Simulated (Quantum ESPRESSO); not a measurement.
**How the k mesh moves the magnetism of FePt3 (Isoferroplatinum)**

Two starts of FePt3 (Isoferroplatinum) are run at each rung of the k mesh.

Main program and level: Quantum ESPRESSO 7.5; LDA; plane waves with GBRV 1.5 LDA potentials, no spin-orbit coupling (settings of the first rung).

## (1) The structure

Symmetry: Pm-3m, No. 221, cubic system. The conventional cell has a = 3.864 Å, b = 3.864 Å, c = 3.864 Å, α = 90.00°, β = 90.00°, γ = 90.00°. Fe has 12 Pt at 2.73 Å nearest. Nearest to Pt lie 4 Fe at 2.73 Å and 8 Pt at 2.73 Å. Farther neighbours are not listed.

As a file:

```cif
data_structure
_symmetry_space_group_name_H-M 'P 1'
_symmetry_Int_Tables_number 1
_cell_length_a 3.8640
_cell_length_b 3.8640
_cell_length_c 3.8640
_cell_angle_alpha 90.000
_cell_angle_beta 90.000
_cell_angle_gamma 90.000
_cell_volume 57.69
loop_
_atom_site_label
_atom_site_type_symbol
_atom_site_fract_x
_atom_site_fract_y
_atom_site_fract_z
_atom_site_occupancy
Fe1 Fe 0.00000 0.00000 0.00000 1
Pt2 Pt 0.00000 0.50000 0.50000 1
Pt3 Pt 0.50000 0.00000 0.50000 1
Pt4 Pt 0.50000 0.50000 0.00000 1
```

The cell comes from the Crystallography Open Database.

## (2) Rung 1, start ferro +

pw.in reads:

```
&CONTROL
  calculation = 'scf'
  prefix = 'pwscf'
  outdir = './tmp'
  pseudo_dir = './pseudo'
  disk_io = 'nowf'
/
&SYSTEM
  ibrav = 0
  celldm(1) = 8
  nat = 4
  ntyp = 2
  ecutwfc = 40
  ecutrho = 280
  nbnd = 43
  occupations = 'smearing'
  smearing = 'fd'
  degauss = 0.00999582
  nspin = 2
  starting_magnetization(1) = 0.175
  starting_magnetization(2) = 0
/
&ELECTRONS
  conv_thr = 8d-09
  electron_maxstep = 150
  mixing_beta = 0.3
/
ATOMIC_SPECIES
Fe     55.8450 fe_lda_v1.5.uspp.F.UPF
Pt    195.0840 pt_lda_v1.4.uspp.F.UPF
CELL_PARAMETERS alat
   0.9127377181942    0.0000000000000    0.0000000000000
   0.0000000000000    0.9127377181942    0.0000000000000
   0.0000000000000    0.0000000000000    0.9127377181942
ATOMIC_POSITIONS crystal
Fe      0.0000000000    0.0000000000    0.0000000000
Pt      0.0000000000    0.5000000000    0.5000000000
Pt      0.5000000000    0.0000000000    0.5000000000
Pt      0.5000000000    0.5000000000    0.0000000000
K_POINTS automatic
2 2 2 0 0 0
```

Run with:

```sh
> OMP_NUM_THREADS=1 mpirun -n 2 pw.x -in pw.in > pw.out
```

Log:

```text
Program PWSCF v.7.5 starts

     Message from routine setup:
     using ibrav=0 with symmetry is DISCOURAGED, use correct ibrav instead

     R & G space division:  proc/nbgrp/npool/nimage =       2
     Subspace diagonalization in iterative solution of the eigenvalue problem:

     Parallelization info
     --------------------
     sticks:   dense  smooth     PW     G-vecs:    dense   smooth      PW
     Min         600     336    106                15514     6648    1162
     Max         601     337    107                15517     6653    1163
     Sum        1201     673    213                31031    13301    2325

     Using Slab Decomposition

     bravais-lattice index     =            0
     lattice parameter (alat)  =       8.0000  a.u.
     unit-cell volume          =     389.3211 (a.u.)^3
     number of atoms/cell      =            4
     number of atomic types    =            2
     number of electrons       =        64.00
     number of Kohn-Sham states=           43
     kinetic-energy cutoff     =      40.0000  Ry
     charge density cutoff     =     280.0000  Ry
     scf convergence threshold =      8.0E-09
     mixing beta               =       0.3000
     number of iterations used =            8  plain     mixing
     Exchange-correlation=  SLA  PZ   NOGX NOGC
                           (   1   1   0   0   0   0   0)

     celldm(1)=   8.000000  celldm(2)=   0.000000  celldm(3)=   0.000000
     celldm(4)=   0.000000  celldm(5)=   0.000000  celldm(6)=   0.000000

     crystal axes: (cart. coord. in units of alat)
               a(1) = (   0.912738   0.000000   0.000000 )
               a(2) = (   0.000000   0.912738   0.000000 )
               a(3) = (   0.000000   0.000000   0.912738 )

     reciprocal axes: (cart. coord. in units 2 pi/alat)
               b(1) = (  1.095605  0.000000  0.000000 )
               b(2) = (  0.000000  1.095605  0.000000 )
               b(3) = (  0.000000  0.000000  1.095605 )

     PseudoPot. # 1 for Fe read from file:
     fe_lda_v1.5.uspp.F.UPF
     Pseudo is Ultrasoft + core correction, Zval = 16.0

     PseudoPot. # 2 for Pt read from file:
     pt_lda_v1.4.uspp.F.UPF
     Pseudo is Ultrasoft + core correction, Zval = 16.0

     atomic species   valence    mass     pseudopotential
     Fe               16.00    55.84500     Fe( 1.00)
     Pt               16.00   195.08400     Pt( 1.00)

     Starting magnetic structure
     atomic species   magnetization
     Fe              0.175
     Pt              0.000

     48 Sym. Ops., with inversion, found

   Cartesian axes

     site n.     atom                  positions (alat units)
         1        Fe     tau(   1) = (   0.0000000   0.0000000   0.0000000  )
         2        Pt     tau(   2) = (   0.0000000   0.4563689   0.4563689  )
         3        Pt     tau(   3) = (   0.4563689   0.0000000   0.4563689  )
         4        Pt     tau(   4) = (   0.4563689   0.4563689   0.0000000  )

     number of k points=     4  Fermi-Dirac smearing, width (Ry)=  0.0100
                       cart. coord. in units 2pi/alat
        k(    1) = (   0.0000000   0.0000000   0.0000000), wk =   0.1250000
        k(    2) = (   0.0000000   0.0000000  -0.5478025), wk =   0.3750000
        k(    3) = (   0.0000000  -0.5478025  -0.5478025), wk =   0.3750000
        k(    4) = (  -0.5478025  -0.5478025  -0.5478025), wk =   0.1250000

     Dense  grid:    31031 G-vectors     FFT dimensions: (  40,  40,  40)

     Smooth grid:    13301 G-vectors     FFT dimensions: (  30,  30,  30)

     Check: negative core charge=   -0.000015
     Generating pointlists ...
     new r_m :   0.2662 (alat units)  2.1298 (a.u.) for type    1
     new r_m :   0.2662 (alat units)  2.1298 (a.u.) for type    2

     Initial potential from superposition of free atoms

     starting charge      61.5000, renormalised to      64.0000

     negative rho (up, down):  2.709E-01 2.710E-01
     Starting wfcs are   49 randomized atomic wfcs

     Self-consistent Calculation

     iteration #  1     ecut=    40.00 Ry     beta= 0.30
     Davidson diagonalization with overlap
     ethr =  1.00E-02,  avg # of iterations =  3.0

     negative rho (up, down):  2.538E-01 2.534E-01

     total energy              =    -878.63346238 Ry
     estimated scf accuracy    <      14.19664273 Ry

     total magnetization       =     1.16 Bohr mag/cell
     absolute magnetization    =     1.23 Bohr mag/cell

     iteration #  2     ecut=    40.00 Ry     beta= 0.30
     Davidson diagonalization with overlap
     ethr =  1.00E-02,  avg # of iterations =  2.8

     negative rho (up, down):  2.542E-01 2.537E-01

     total energy              =    -881.20544032 Ry
     estimated scf accuracy    <      31.07687061 Ry

     total magnetization       =     0.34 Bohr mag/cell
     absolute magnetization    =     0.35 Bohr mag/cell

     [... further iterations left out ...]

     iteration # 18     ecut=    40.00 Ry     beta= 0.30
     Davidson diagonalization with overlap
     ethr =  8.03E-11,  avg # of iterations =  3.1

     negative rho (up, down):  2.473E-01 2.422E-01

     total energy              =    -882.75585286 Ry
     estimated scf accuracy    <       0.00000001 Ry

     total magnetization       =     3.40 Bohr mag/cell
     absolute magnetization    =     3.53 Bohr mag/cell

     iteration # 19     ecut=    40.00 Ry     beta= 0.30
     Davidson diagonalization with overlap
     ethr =  2.19E-11,  avg # of iterations =  1.9

     negative rho (up, down):  2.473E-01 2.422E-01

     Magnetic moment per site  (integrated on atomic sphere of radius R)
     atom   1 (R=0.266)  charge= 14.8073  magn=  2.9175
     atom   2 (R=0.266)  charge= 13.9372  magn=  0.1673
     atom   3 (R=0.266)  charge= 13.9372  magn=  0.1673
     atom   4 (R=0.266)  charge= 13.9372  magn=  0.1673

     End of self-consistent calculation

     [... lines left out ...]
     the Fermi energy is    21.2107 ev

!    total energy              =    -882.75585287 Ry
     estimated scf accuracy    <          4.6E-09 Ry
     smearing contrib. (-TS)   =      -0.02651420 Ry
     internal energy E=F+TS    =    -882.72933866 Ry

     The total energy is F=E-TS. E is the sum of the following terms:
     one-electron contribution =    -184.85872368 Ry
     hartree contribution      =     144.24616986 Ry
     xc contribution           =    -199.14746979 Ry
     ewald contribution        =    -642.96931505 Ry

     total magnetization       =     3.40 Bohr mag/cell
     absolute magnetization    =     3.53 Bohr mag/cell

     convergence has been achieved in  19 iterations

=------------------------------------------------------------------------------=
   JOB DONE.
=------------------------------------------------------------------------------=
```

Wall time 15 s (2 MPI ranks of Arm Neoverse V1, shared host); peak memory 0.21 GiB; 31 s of CPU time.

Spin moment in the atom's sphere by atom:

| atom | spin moment in the atom's sphere (μB) |
| --- | --- |
| Fe1 | 2.92 |
| Pt2 | 0.17 |
| Pt3 | 0.17 |
| Pt4 | 0.17 |

Numbers from this step:

| Item | Value |
| --- | --- |
| magnetization | 3.403 μB |
| final state | ferromagnetic |

## (3) Rung 1, start antiferro q=(0,1/2,1/2) +-

The wavevector q is in fractions of the reciprocal vectors of the crystal's primitive cell, as the cells of these inputs are built from it; moments change sign between cells as cos(2π q·R).

pw.in reads:

```
&CONTROL
  calculation = 'scf'
  prefix = 'pwscf'
  outdir = './tmp'
  pseudo_dir = './pseudo'
  disk_io = 'nowf'
/
&SYSTEM
  ibrav = 0
  celldm(1) = 8
  nat = 8
  ntyp = 3
  ecutwfc = 40
  ecutrho = 280
  nbnd = 79
  occupations = 'smearing'
  smearing = 'fd'
  degauss = 0.00999582
  nspin = 2
  starting_magnetization(1) = 0.175
  starting_magnetization(2) = -0.175
  starting_magnetization(3) = 0
/
&ELECTRONS
  conv_thr = 1.6d-08
  electron_maxstep = 150
  mixing_beta = 0.3
/
ATOMIC_SPECIES
Fe1    55.8450 fe_lda_v1.5.uspp.F.UPF
Fe2    55.8450 fe_lda_v1.5.uspp.F.UPF
Pt    195.0840 pt_lda_v1.4.uspp.F.UPF
CELL_PARAMETERS alat
   0.9127377181942    0.0000000000000    0.0000000000000
   0.0000000000000    1.8254754363885    0.0000000000000
   0.0000000000000    0.9127377181942    0.9127377181942
ATOMIC_POSITIONS crystal
Fe1     0.0000000000    0.0000000000    0.0000000000
Fe2     0.0000000000    0.5000000000    0.0000000000
Pt      0.0000000000    0.0000000000    0.5000000000
Pt      0.0000000000    0.5000000000    0.5000000000
Pt      0.5000000000    0.7500000000    0.5000000000
Pt      0.5000000000    0.2500000000    0.5000000000
Pt      0.5000000000    0.2500000000    0.0000000000
Pt      0.5000000000    0.7500000000    0.0000000000
K_POINTS automatic
2 1 2 0 0 0
```

Log:

```text
     [... lines left out ...]
Program PWSCF v.7.5 starts
     [... lines left out ...]
     number of atoms/cell      =            8
     [... lines left out ...]
     number of electrons       =       128.00
     number of Kohn-Sham states=           79
     kinetic-energy cutoff     =      40.0000  Ry
     charge density cutoff     =     280.0000  Ry
     scf convergence threshold =      1.6E-08
     [... lines left out ...]
     16 Sym. Ops., with inversion, found
     [... lines left out ...]
     number of k points=     4  Fermi-Dirac smearing, width (Ry)=  0.0100
     [... lines left out ...]
     iteration # 20     ecut=    40.00 Ry     beta= 0.30
     [... lines left out ...]
     Magnetic moment per site  (integrated on atomic sphere of radius R)
     atom   1 (R=0.266)  charge= 14.7908  magn=  3.1288
     atom   2 (R=0.266)  charge= 14.7909  magn= -3.1288
     atom   3 (R=0.266)  charge= 13.9433  magn=  0.0000
     atom   4 (R=0.266)  charge= 13.9433  magn=  0.0000
     atom   5 (R=0.266)  charge= 13.9336  magn=  0.0000
     atom   6 (R=0.266)  charge= 13.9336  magn=  0.0000
     atom   7 (R=0.266)  charge= 13.9336  magn=  0.0000
     atom   8 (R=0.266)  charge= 13.9336  magn=  0.0000
     [... lines left out ...]
     the Fermi energy is    21.2347 ev
!    total energy              =   -1765.55536014 Ry
     estimated scf accuracy    <          4.2E-09 Ry
     smearing contrib. (-TS)   =      -0.03887278 Ry
     [... lines left out ...]
     total magnetization       =     0.00 Bohr mag/cell
     absolute magnetization    =     6.73 Bohr mag/cell
     convergence has been achieved in  20 iterations
```

Run time: 70 s. Hardware: 2 MPI ranks; peak memory 0.37 GiB; 2.3 min of CPU time.

Spin moment in the atom's sphere by atom:

| atom | spin moment in the atom's sphere (μB) |
| --- | --- |
| Fe1 | 3.13 |
| Fe2 | -3.13 |
| Pt3 | 0.00 |
| Pt4 | 0.00 |
| Pt5 | 0.00 |
| Pt6 | 0.00 |
| Pt7 | 0.00 |
| Pt8 | 0.00 |

Read from the output:

```
magnetization : 0 μB
final state   : antiferromagnetic
```

## (4) Rung 2, start ferro +

pw.in reads:

```
&CONTROL
  calculation = 'scf'
  prefix = 'pwscf'
  outdir = './tmp'
  pseudo_dir = './pseudo'
  disk_io = 'nowf'
/
&SYSTEM
  ibrav = 0
  celldm(1) = 8
  nat = 4
  ntyp = 2
  ecutwfc = 40
  ecutrho = 280
  nbnd = 43
  occupations = 'smearing'
  smearing = 'fd'
  degauss = 0.00999582
  nspin = 2
  starting_magnetization(1) = 0.175
  starting_magnetization(2) = 0
/
&ELECTRONS
  conv_thr = 8d-09
  electron_maxstep = 150
  mixing_beta = 0.3
/
ATOMIC_SPECIES
Fe     55.8450 fe_lda_v1.5.uspp.F.UPF
Pt    195.0840 pt_lda_v1.4.uspp.F.UPF
CELL_PARAMETERS alat
   0.9127377181942    0.0000000000000    0.0000000000000
   0.0000000000000    0.9127377181942    0.0000000000000
   0.0000000000000    0.0000000000000    0.9127377181942
ATOMIC_POSITIONS crystal
Fe      0.0000000000    0.0000000000    0.0000000000
Pt      0.0000000000    0.5000000000    0.5000000000
Pt      0.5000000000    0.0000000000    0.5000000000
Pt      0.5000000000    0.5000000000    0.0000000000
K_POINTS automatic
4 4 4 0 0 0
```

Run with:

```sh
> OMP_NUM_THREADS=1 mpirun -n 2 pw.x -nk 2 -in pw.in > pw.out
```

Log:

```text
     [... lines left out ...]
Program PWSCF v.7.5 starts
     [... lines left out ...]
     number of atoms/cell      =            4
     [... lines left out ...]
     number of electrons       =        64.00
     number of Kohn-Sham states=           43
     kinetic-energy cutoff     =      40.0000  Ry
     charge density cutoff     =     280.0000  Ry
     scf convergence threshold =      8.0E-09
     [... lines left out ...]
     48 Sym. Ops., with inversion, found
     [... lines left out ...]
     number of k points=    10  Fermi-Dirac smearing, width (Ry)=  0.0100
     [... lines left out ...]
     iteration # 17     ecut=    40.00 Ry     beta= 0.30
     [... lines left out ...]
     Magnetic moment per site  (integrated on atomic sphere of radius R)
     atom   1 (R=0.266)  charge= 14.7742  magn=  3.2000
     atom   2 (R=0.266)  charge= 13.9668  magn=  0.3316
     atom   3 (R=0.266)  charge= 13.9668  magn=  0.3316
     atom   4 (R=0.266)  charge= 13.9668  magn=  0.3316
     [... lines left out ...]
     the Fermi energy is    21.1072 ev
!    total energy              =    -882.77738573 Ry
     estimated scf accuracy    <          1.2E-09 Ry
     smearing contrib. (-TS)   =      -0.01570822 Ry
     [... lines left out ...]
     total magnetization       =     4.20 Bohr mag/cell
     absolute magnetization    =     4.29 Bohr mag/cell
     convergence has been achieved in  17 iterations
```

Run time: 23 s. Hardware: 2 MPI ranks; peak memory 0.24 GiB.

Read from the output:

- magnetization: 4.196 μB
- final state: ferromagnetic
- largest moment: 3.200 μB

## (5) Rung 2, start antiferro q=(0,1/2,1/2) +-

pw.in reads:

```
&CONTROL
  calculation = 'scf'
  prefix = 'pwscf'
  outdir = './tmp'
  pseudo_dir = './pseudo'
  disk_io = 'nowf'
/
&SYSTEM
  ibrav = 0
  celldm(1) = 8
  nat = 8
  ntyp = 3
  ecutwfc = 40
  ecutrho = 280
  nbnd = 79
  occupations = 'smearing'
  smearing = 'fd'
  degauss = 0.00999582
  nspin = 2
  starting_magnetization(1) = 0.175
  starting_magnetization(2) = -0.175
  starting_magnetization(3) = 0
/
&ELECTRONS
  conv_thr = 1.6d-08
  electron_maxstep = 150
  mixing_beta = 0.3
/
ATOMIC_SPECIES
Fe1    55.8450 fe_lda_v1.5.uspp.F.UPF
Fe2    55.8450 fe_lda_v1.5.uspp.F.UPF
Pt    195.0840 pt_lda_v1.4.uspp.F.UPF
CELL_PARAMETERS alat
   0.9127377181942    0.0000000000000    0.0000000000000
   0.0000000000000    1.8254754363885    0.0000000000000
   0.0000000000000    0.9127377181942    0.9127377181942
ATOMIC_POSITIONS crystal
Fe1     0.0000000000    0.0000000000    0.0000000000
Fe2     0.0000000000    0.5000000000    0.0000000000
Pt      0.0000000000    0.0000000000    0.5000000000
Pt      0.0000000000    0.5000000000    0.5000000000
Pt      0.5000000000    0.7500000000    0.5000000000
Pt      0.5000000000    0.2500000000    0.5000000000
Pt      0.5000000000    0.2500000000    0.0000000000
Pt      0.5000000000    0.7500000000    0.0000000000
K_POINTS automatic
4 2 4 0 0 0
```

Log:

```text
     [... lines left out ...]
Program PWSCF v.7.5 starts
     [... lines left out ...]
     number of atoms/cell      =            8
     [... lines left out ...]
     number of electrons       =       128.00
     number of Kohn-Sham states=           79
     kinetic-energy cutoff     =      40.0000  Ry
     charge density cutoff     =     280.0000  Ry
     scf convergence threshold =      1.6E-08
     [... lines left out ...]
     16 Sym. Ops., with inversion, found
     [... lines left out ...]
     number of k points=    12  Fermi-Dirac smearing, width (Ry)=  0.0100
     [... lines left out ...]
     iteration # 19     ecut=    40.00 Ry     beta= 0.30
     [... lines left out ...]
     Magnetic moment per site  (integrated on atomic sphere of radius R)
     atom   1 (R=0.266)  charge= 14.7715  magn=  3.2285
     atom   2 (R=0.266)  charge= 14.7715  magn= -3.2285
     atom   3 (R=0.266)  charge= 13.9673  magn= -0.0000
     atom   4 (R=0.266)  charge= 13.9673  magn= -0.0000
     atom   5 (R=0.266)  charge= 13.9630  magn= -0.0000
     atom   6 (R=0.266)  charge= 13.9630  magn= -0.0000
     atom   7 (R=0.266)  charge= 13.9630  magn= -0.0000
     atom   8 (R=0.266)  charge= 13.9630  magn= -0.0000
     [... lines left out ...]
     the Fermi energy is    21.0679 ev
!    total energy              =   -1765.56139355 Ry
     estimated scf accuracy    <          9.7E-09 Ry
     smearing contrib. (-TS)   =      -0.02844446 Ry
     [... lines left out ...]
     total magnetization       =    -0.00 Bohr mag/cell
     absolute magnetization    =     6.96 Bohr mag/cell
     convergence has been achieved in  19 iterations
```

The job ended after 2.5 min (2 MPI ranks; peak memory 0.47 GiB).

This step gave:

```yaml
magnetization: 0 μB
final_state: antiferromagnetic
largest_moment: 3.229 μB
```

## (6) Rung 3, start ferro +

pw.in reads:

```
&CONTROL
  calculation = 'scf'
  prefix = 'pwscf'
  outdir = './tmp'
  pseudo_dir = './pseudo'
  disk_io = 'nowf'
/
&SYSTEM
  ibrav = 0
  celldm(1) = 8
  nat = 4
  ntyp = 2
  ecutwfc = 40
  ecutrho = 280
  nbnd = 43
  occupations = 'smearing'
  smearing = 'fd'
  degauss = 0.00999582
  nspin = 2
  starting_magnetization(1) = 0.175
  starting_magnetization(2) = 0
/
&ELECTRONS
  conv_thr = 8d-09
  electron_maxstep = 150
  mixing_beta = 0.3
/
ATOMIC_SPECIES
Fe     55.8450 fe_lda_v1.5.uspp.F.UPF
Pt    195.0840 pt_lda_v1.4.uspp.F.UPF
CELL_PARAMETERS alat
   0.9127377181942    0.0000000000000    0.0000000000000
   0.0000000000000    0.9127377181942    0.0000000000000
   0.0000000000000    0.0000000000000    0.9127377181942
ATOMIC_POSITIONS crystal
Fe      0.0000000000    0.0000000000    0.0000000000
Pt      0.0000000000    0.5000000000    0.5000000000
Pt      0.5000000000    0.0000000000    0.5000000000
Pt      0.5000000000    0.5000000000    0.0000000000
K_POINTS automatic
6 6 6 0 0 0
```

Log:

```text
     [... lines left out ...]
Program PWSCF v.7.5 starts
     [... lines left out ...]
     number of atoms/cell      =            4
     [... lines left out ...]
     number of electrons       =        64.00
     number of Kohn-Sham states=           43
     kinetic-energy cutoff     =      40.0000  Ry
     charge density cutoff     =     280.0000  Ry
     scf convergence threshold =      8.0E-09
     [... lines left out ...]
     48 Sym. Ops., with inversion, found
     [... lines left out ...]
     number of k points=    20  Fermi-Dirac smearing, width (Ry)=  0.0100
     [... lines left out ...]
     iteration # 18     ecut=    40.00 Ry     beta= 0.30
     [... lines left out ...]
     Magnetic moment per site  (integrated on atomic sphere of radius R)
     atom   1 (R=0.266)  charge= 14.7824  magn=  3.1562
     atom   2 (R=0.266)  charge= 13.9689  magn=  0.3141
     atom   3 (R=0.266)  charge= 13.9689  magn=  0.3141
     atom   4 (R=0.266)  charge= 13.9689  magn=  0.3141
     [... lines left out ...]
     the Fermi energy is    21.1696 ev
!    total energy              =    -882.77116884 Ry
     estimated scf accuracy    <          1.0E-09 Ry
     smearing contrib. (-TS)   =      -0.02067480 Ry
     [... lines left out ...]
     total magnetization       =     4.09 Bohr mag/cell
     absolute magnetization    =     4.20 Bohr mag/cell
     convergence has been achieved in  18 iterations
```

The job ended after 42 s (2 MPI ranks; peak memory 0.27 GiB).

Numbers from this step:

* magnetization: 4.091 μB
* final state: ferromagnetic
* largest moment: 3.156 μB

(Part 1 of 2 ends here.)

[Logs and program files are shortened in this print: banners, set-up blocks, solver, clock and traceback lines can be left out without a mark of their own.]

[Logs are printed without paths, hosts, clocks, repeated set-up lines and the standing remarks that a program may print on its own settings, such as how far it seeks lower states.]

[Hosts, paths, dates, database ids (printed as entryN), source tags and the programs' standing remarks are cut or masked in the printed files.]

[Where a cell is said to come from a database of computed structures, the database is the Materials Project.]
